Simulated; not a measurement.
# Charge state −1 of Mg_i (8-fold void) in MgO (Fm-3m), part 2 of 2

Aim: the structure, spin and electronic states of Mg_i (8-fold void) in MgO (Fm-3m) with charge −1. The model is a cell of 54 host atoms with 1 Mg put in.

Plane-wave PAW DFT, PBEsol; relaxation and single points of a defect supercell at fixed charge in a uniform background.

So far: The starting structure; Relaxation, PBEsol.

### Step 3. Single point on the relaxed structure

Level of this step: plane-wave PAW DFT, PBEsol; single point of a charged defect supercell on the structure relaxed with PBEsol; PAW set soft_1.

The relaxed structure is kept and the sampling changed to a 2×2×2 shifted mesh. This run also reports how far each state near the gap is spread, and the spin density at the nuclei.

The sampling is now a 2×2×2 shifted mesh.

Input file qm1_M1.point/input.yaml:

```yaml
crystal:
  checkpoint: "../qm1_M1.relax_smeared.run"
  host: checkpoint
total_charge: -1
basis:
  ecutwfc: 420
  xc_grid: 2
hamiltonian:
  xc: pbesol
  pseudopotentials: { kind: paw, paw: { folder: soft_1 }, xc_functional: pbe }
kpoints:
  mp_grid: { grid: [2, 2, 2], shift: [0.5, 0.5, 0.5] }
magnetization:
  spin_polarized: true
  initial_magnetization: 1
  spin_locking: { lock_magnetization: hard }
scf:
  occupations: { method: fermi_dirac, width: 0.01 }
  max_iter: 80
output:
  forces: true
  eigenvalues: true
  charged_corrections:
    epsilon: 3.24
    static_epsilon: 10.37
    defect_position: [0.25, 0.25, 0.916667]
  eigenstates: { localisation: true }
  populations: true
  efg: {}
  band_densities: [{ bands: [v1, v1] }, { bands: [c1, c1] }]
  write_density: true
  write_potential: true
  volumetric_format: npy
  elf: true
checkpoint:
  read: "../qm1_M1.relax_smeared.run"
  write: "../qm1_M1.point.run"
  compress: false
  write_wavefunctions: false
  write_every: 100000
```

Run with:

```bash
$ dft run input.yaml --threads 4 --pin off --max-ram 7536MiB --backend cpu --events-out ev --progress --plain --runs-dir out
```

Numbers of over 12 decimals in the logs are rounded to 6 here.

The log of the run:

```text
[...]
crystal.checkpoint: the structure is that of <dir>, a `relax` run, at its step 12: its result, under pbesol at a charge of -1 e; 55 atoms read, 0 with a starting moment; crystal.structure_sha256 for this input is
[...]
Crystal: 55 atoms, lattice volume = 505.423 Å³
Basis set: ecut = 420 eV, 9841 PW (Γ), exchange–correlation on 120×120×120 points (8 copies of the dense FFT grid, shifted against one another)
Bands: 277, of which v1, the nominal top of the filled ones, is band 222 counted from 1 (221 counted from 0)
Symmetry: 1 space group operations
[...]
k-points: 4 of 8 (time reversal used)
[...]
Starting moments: Σ|m| = 1 μB on 55 of 55 sites; this step starts from the density that it was given
[...]
iter 1 solved again at ethr=5.84e-5 eV; its pass at ethr=3.10e-3 eV (dr2=2.59e-1 eV) is discarded
[...]
SCF iter  10: F=-68735.184002 eV  HF=-68735.184002 eV  |F-HF|=4.51e-10  |Δ(HF+E_count)|=   6.32e-9  Δρ=4.63e-7 (↑4.01e-7 ↓4.63e-7)  dr2=1.81e-9  dr2_m=3.03e-10  M=1.000 μB ∫|m|=1.017 μB  ethr=2.75e-12  ⟨swp⟩=7.0  Hψ=10277  notcnv=0
SCF 1 converged in 10 iterations: F = -68735.184002 eV  dr2 = 1.81e-9
[...]
SCF converged after 10 iterations
Stability checked in part: among states of this total moment the steps that led to this state did not find it unstable. No probe was made; neither looks for a lower state of another moment (fixed_total_moment; see scf.lower_state_search)
Magnetization: 1.0000 μB (222.0000 up, 221.0000 down)
Absolute magnetization: 1.0140 μB (∫|ρ↑−ρ↓|, with the PAW one-centre terms)
[...]
Per-site moments (μB) at R_I (Å): [(0.00284763, 0.802878), (0.011591, 0.881292), (0.00677228, 0.861257), [... 52 left out ...]
Free energy (F): -68735.184002 eV
[...]
Internal energy: -68735.184002 eV  (E = F + TS)
E sigma→0 (E₀):  -68735.184002 eV
Fermi energy:    14.365818 (↑ 14.610278, ↓ 13.998088) eV
[...]
--- Forces (eV/Å), atoms counted from 1 ---
  atom   1  Mg     0.02022962     0.02039538     0.12244024
  atom   2  O      0.16219470     0.16083282    -0.11585498
  [... 3 atoms left out ...]
  atom   6  O      0.00277165     0.00409226    -0.48793919
  atom   7  Mg    -0.13260206    -0.00506122     0.13357849
  [... 4 atoms left out ...]
  atom  12  O      0.48908474     0.07743071    -0.00390168
  [... 6 atoms left out ...]
  atom  19  Mg    -0.00438589    -0.13313586     0.13486015
  [... 4 atoms left out ...]
  atom  24  O      0.07669998     0.49106521    -0.00478943
  atom  25  Mg    -0.14640739    -0.14604184    -0.01020477
  [... 3 atoms left out ...]
  atom  29  Mg     0.22240844     0.22309352    -0.20898068
  [... 17 atoms left out ...]
  atom  47  Mg    -0.01617576    -0.19090573    -0.19982490
  [... 7 atoms left out ...]
  atom  55  Mg    -0.25595729    -0.25707900     0.24504998
  max |Σ_I F_I| component: 1.85e-6 eV/Å
--- PAW observables at the nuclei: V_zz in 10²¹ V/m², potentials from the cell's mean, atoms counted from 1 ---
  [... 2 lines on atoms farther from the defect left out ...]
  atom   2  O  V_zz =    +1.170921   η = 0.1093   by run symmetry: allowed
            electrostatic potential = -623.950259 V   contact ρ = 2147.293371 e/Å³   contact ρ_s (e/Å³): all electrons +0.864959, valence +0.859113
  [... 6 lines on atoms farther from the defect left out ...]
  atom   6  O  V_zz =    -3.682926   η = 0.2380   by run symmetry: allowed
[...]
atom   7  Mg V_zz =    +1.099746   η = 0.2961   by run symmetry: allowed
[...]
atom  12  O  V_zz =    -3.682503   η = 0.3213   by run symmetry: allowed
[...]
atom  19  Mg V_zz =    +1.101152   η = 0.2915   by run symmetry: allowed
[...]
atom  24  O  V_zz =    -3.677962   η = 0.3217   by run symmetry: allowed
[...]
atom  25  Mg V_zz =    +1.110891   η = 0.3152   by run symmetry: allowed
[...]
atom  29  Mg V_zz =    +2.160554   η = 0.0325   by run symmetry: allowed
[...]
atom  47  Mg V_zz =    -0.251077   η = 0.1961   by run symmetry: allowed
[...]
atom  55  Mg V_zz =    +2.174579   η = 0.0255   by run symmetry: allowed
[...]
--- Charged-cell corrections in eV (Makov–Payne, q = -1.000 e, ε = 3.240 of the electrons, 10.370 with the ions) ---
[...]
E_corr1          = +0.805746  (monopole, q²α_M/2εL)
  F Makov-Payne    = n/a  (the rows are of the electrons' constant alone; dft place-levels tells what screens the charge)
[...]
--- Band table (eV; the first three rows and the last of 8) ---
[...]
[... further k-points left out ...]
--- Löwdin populations: 55 sites ---
  site symbol       q [e]    m [muB]
     0     Mg      8.4895     0.0142
     1      O      7.3834     0.0132
  [... 3 atoms left out ...]
     5      O      7.4113     0.0197
     6     Mg      8.5100     0.0166
  [... 4 atoms left out ...]
    11      O      7.4110     0.0202
  [... 6 atoms left out ...]
    18     Mg      8.5100     0.0166
  [... 4 atoms left out ...]
    23      O      7.4110     0.0201
    24     Mg      8.5050     0.0080
  [... 3 atoms left out ...]
    28     Mg      8.8894     0.0994
  [... 17 atoms left out ...]
    46     Mg      8.5102     0.0049
  [... 7 atoms left out ...]
    54     Mg      8.8324     0.0872
  spilling = 0.009752 (of n_electrons = 443.000000)
--- Band densities, each state counted as filled ---
  window                                       electrons  max residual (eV)  cut levels
  bands: [v1, v1]                    1.000000 + 1.000000             4.2e-4           0
  bands: [c1, c1]                    1.000000 + 1.000000             4.6e-4           0
```

Wall time 1.9 min (4 threads of Arm Neoverse V1, shared host); peak memory 2.9 GiB; 7.4 min of CPU time.

Reading the cycles: dr2 is the Hartree energy of the density residual (eV), the measure of convergence; HF is the Harris–Foulkes estimate of the energy, which meets the free energy F at convergence.

Under PBEsol at a 2×2×2 shifted mesh the largest force component on this structure is 0.50 eV/Å, so it isn't at rest in these settings.

States next to the filling edge at the first k-point, on the run's own zero (eigenstates.tsv). The participation number counts the atoms that a state is spread over, of 55; bands count from 0.

```
spin  band  energy (eV)  occupation  participation  largest share on  share
down   215        7.803        1.00           16.2               O12   0.12
down   216        7.872        1.00           25.1                O6   0.08
down   217        7.929        1.00           21.0                O6   0.11
down   218        8.122        1.00           27.9               O54   0.06
down   219        8.193        1.00           25.3                O6   0.06
down   220       12.922        1.00           38.1              Mg29   0.08
down   221       14.376        0.00           20.4              Mg29   0.14
down   222       15.130        0.00           45.0              Mg29   0.04
down   223       15.530        0.00           31.3              Mg29   0.06
down   224       15.568        0.00           40.1                O6   0.05
down   225       15.730        0.00           47.1                O2   0.05
  up   216        7.853        1.00           25.5               O54   0.07
  up   217        7.903        1.00           22.0                O6   0.10
  up   218        8.104        1.00           27.8               O54   0.06
  up   219        8.169        1.00           25.8                O6   0.06
  up   220       12.767        1.00           29.1              Mg29   0.10
  up   221       14.125        1.00           20.8              Mg29   0.14
  up   222       15.039        0.00           45.8              Mg29   0.04
  up   223       15.431        0.00           29.5              Mg29   0.06
  up   224       15.491        0.00           40.2                O6   0.05
  up   225       15.659        0.00           46.6                O2   0.05
  up   226       15.780        0.00           47.4                O4   0.04
```

Under PBEsol at the first k-point of a 2×2×2 shifted mesh, the highest filled state is spin up, spread over 21 of 55 atoms, and the lowest empty one, 0.25 eV above it, is spin down, spread over 20 of 55 atoms.

Löwdin populations of the atoms near the centre, and their excess over far atoms of the same element, which can also hold differences between inequivalent host sites (the log counts sites from 0):

```
atom  distance from the centre (Å)  electrons  excess
Mg55                          0.56      8.832   0.333
  O2                          1.69      7.383  -0.017
 O24                          1.92      7.411   0.011
 O12                          1.92      7.411   0.011
  O6                          1.92      7.411   0.011
Mg25                          2.06      8.505   0.006
Mg19                          2.06      8.510   0.011
 Mg7                          2.06      8.510   0.011
```

The atoms' spheres hold 0.41 of the 1 μB, none over 0.03 μB.

Contact couplings A = (2/3) μ0 ge μB gN μN ρs / (2S h), for each element's most abundant magnetic isotope:

```
atom  isotope  distance from the centre (Å)  contact spin density (e/Å³)  A (MHz)
 O50      17O                          5.49                         1.01    -90.3
  O2      17O                          1.69                        0.865    -77.7
 O26      17O                          5.38                        0.737    -66.2
 O38      17O                          3.53                        0.714    -64.1
 O14      17O                          3.53                        0.714    -64.1
 O32      17O                          3.53                        0.710    -63.8
 O44      17O                          3.53                        0.710    -63.7
 O16      17O                          4.59                        0.695    -62.4
 O40      17O                          4.59                        0.695    -62.4
 O52      17O                          5.45                        0.651    -58.5
```

Spin density in the ab plane at fractional z = 0.917, through the centre, with atoms of O within 0.45 Å of it.

Ten even steps from '_' (-0.02 × 1e-2 e/Å³) to '@' (1.92 × 1e-2 e/Å³), each cell a mean:
```
________________________________________..........
__________________________________________........
____________________________________________......
______..______________....____..______________....
______....____________..::______..______..______..
________________________..________________________
__________________________________________________
__________________________________________________
__________________________........______....______
__......____________________......________________
__..++==..____________________..__________________
____**@@--____________....____________....________
____..++--____________..::..__________..::..______
______....________________________________________
__________________________________________________
__________________________________________________
__________________________________________________
____________::____________________________________
____________..____________________________________
__..--::..____________..::..______________________
__::##%%--____________::####::__________..________
__..==%%==______________==##--..__________________
____..::..________________..::..__________________
__________________________________________________
```
Columns run along a (8.9 Å), rows up along b (8.9 Å). Atoms in or near the plane, at fractional coordinates: O at (0.15, 0.15), O at (0.15, 0.51), O at (0.51, 0.15).

Valence density in the ab plane at fractional z = 0.917, through the centre, with atoms of O within 0.45 Å of it. It is the smooth field of the valence electrons, not physical close to the nuclei.

Ten even steps from '_' (0.1 e/Å³) to '@' (3.5 e/Å³), each cell a mean:
```
__________________________________________________
__________________________________________________
__......____________......__________......________
__..--==::__________::==--..________..----..______
____::++==..________::==++::________..--++--..____
____..::--::__________::--::..________..----..____
::..____....____::..____....____..::____......____
....____________..--______________--::____________
__________________________________________________
__......__________________________________________
__::====..__________......__________..::..________
__::**@@++..________::==--..________..====..______
__..==%%##::________::==++::________..--++--..____
____..--==::__________::--::..________..----..____
________....____________....____..::____......____
________________________________..--::____________
__________....____________________________________
__________::**::__________________________________
__..::..____--::____..::..__________......________
__::++++::__________::++++::________..----..______
__::**@@**..________::**@@**::______..--++--..____
__..--##**::__________--****--________..----..____
..__..::::..____________..::::__....____......____
::..______________________________::..____________
```
Columns run along a (8.9 Å), rows up along b (8.9 Å). Atoms in or near the plane, at fractional coordinates: O at (0.15, 0.15), O at (0.15, 0.51), O at (0.51, 0.15).

ELF in the ab plane at fractional z = 0.917, through the centre, with atoms of O within 0.45 Å of it. It is the smooth field of the valence electrons, not physical close to the nuclei.

Ten even steps from '0' (0.05) to '9' (0.82), each cell a mean:
```
0000011000000110000000000
1222100012221000022221000
4788520026786300157874100
3899962026999730158998410
1699983004999960027999720
0169994000599971002899820
1015874011047861110278720
1100342012002430011013310
0000000000000000000000000
4665300012332000123321001
6999830026887310157874101
5999972016999730158998410
2799995003899960027999710
0279996100489971003899720
0026665100037861110278620
0001111000002430011014310
0000011000000000000000000
2443023103442100022221000
5887302204887510157874101
6999830004999851158998411
3899983003899982027999720
0499996101699993002899820
1048985100158993010278720
1102553000003562011014410
```
Columns run along a (8.9 Å), rows up along b (8.9 Å). Atoms in or near the plane, at fractional coordinates: O at (0.15, 0.15), O at (0.15, 0.51), O at (0.51, 0.15).

From the caveats of place-levels on the PBEsol run of this state at a 2×2×2 shifted mesh, each cut to its opening words:

- charge −1 (1 μB): it parts from the run at its places by a charge that spreads by about 2.9 Å along one vector (1.3 Å or more is wide), by its potential at epsilon 3.24, taken [...]
- charge −1 (1 μB): its alignment with the host at atomic sites is doubtful: the mean over the far sites moves by -0.1721 eV from their farther parts to their nearer, more than [...]
- charge −1 (1 μB): the host's ions (past the first shell or, of a walk that freed a part, those that it held) aren't shown at rest: they stand up to 0.181 Å off their sites, 1.78 [...]
- charge −1 (1 μB): its displacements don't fall off away from the defect: farther atoms stand 0.034 Å off the host's places

### Step 4. Summary of results

```yaml
charge: −1
total_moment: 1.00 μB, locked in the input
energy_gained_in_the_first_finished_relaxation_of_this_state_as_set_up: 8.67 eV, from the start as set up
largest_displacement_from_the_places_given_at_the_start: 0.96 Å
neighbours_of_mg55: O 1.88, O 1.88, O 1.88, Mg 2.22, O 2.25, Mg 2.33, Mg 2.33, Mg 2.33 Å
highest_filled_state_at_the_first_k_point: spin up, spread over 21 of 55 atoms
lowest_empty_state_at_the_first_k_point: 0.25 eV above it, spin down, spread over 20 of 55 atoms
```

At charge −1 the cell relaxes by 8.67 eV from its start (a figure that depends in part on that start) in its first finished relaxation; after the last one (PBEsol) atoms stand up to 0.96 Å from the places given at the start; at the first k-point the highest filled state is spread over 21 of 55 atoms and the lowest empty one lies 0.25 eV above it. place-levels (PBEsol) holds charge −1 at 1 μB. The energy fell by 8.671 eV from the randomly displaced start; against the sites as typed, Mg29 ends farthest off, by 0.96 Å, once the mean shift is taken out. Against a neutral run at the same places, place-levels reads the difference in charge as wide (2.94 Å where it is widest against the cell, wide from 1.26 Å); the carrier so read can be that of either run. Under PBEsol the spin or a carrier reads as spread out; as far as it is, those hyperfine couplings shrink as the cell grows and aren't those of a centre alone. Keep in mind: the images are only 8.9 Å apart; PBEsol makes the gap too small and tends to spread out bound carriers; force components of up to 0.50 eV/Å remain in a run at the final settings.

[Logs are printed without paths, hosts, clocks, repeated set-up lines and the standing remarks that a program may print on its own settings, such as how far it seeks lower states.]

[Hosts, paths, dates, database ids (printed as entryN), source tags and the programs' standing remarks are cut or masked in the printed files.]

[A defect's name tells the site on which it was built; relaxed atoms can leave that site.]

[For some hosts the program warned that the k-mesh of the response run may be too coarse for force constants and the static dielectric constant; such warnings are not shown here.]
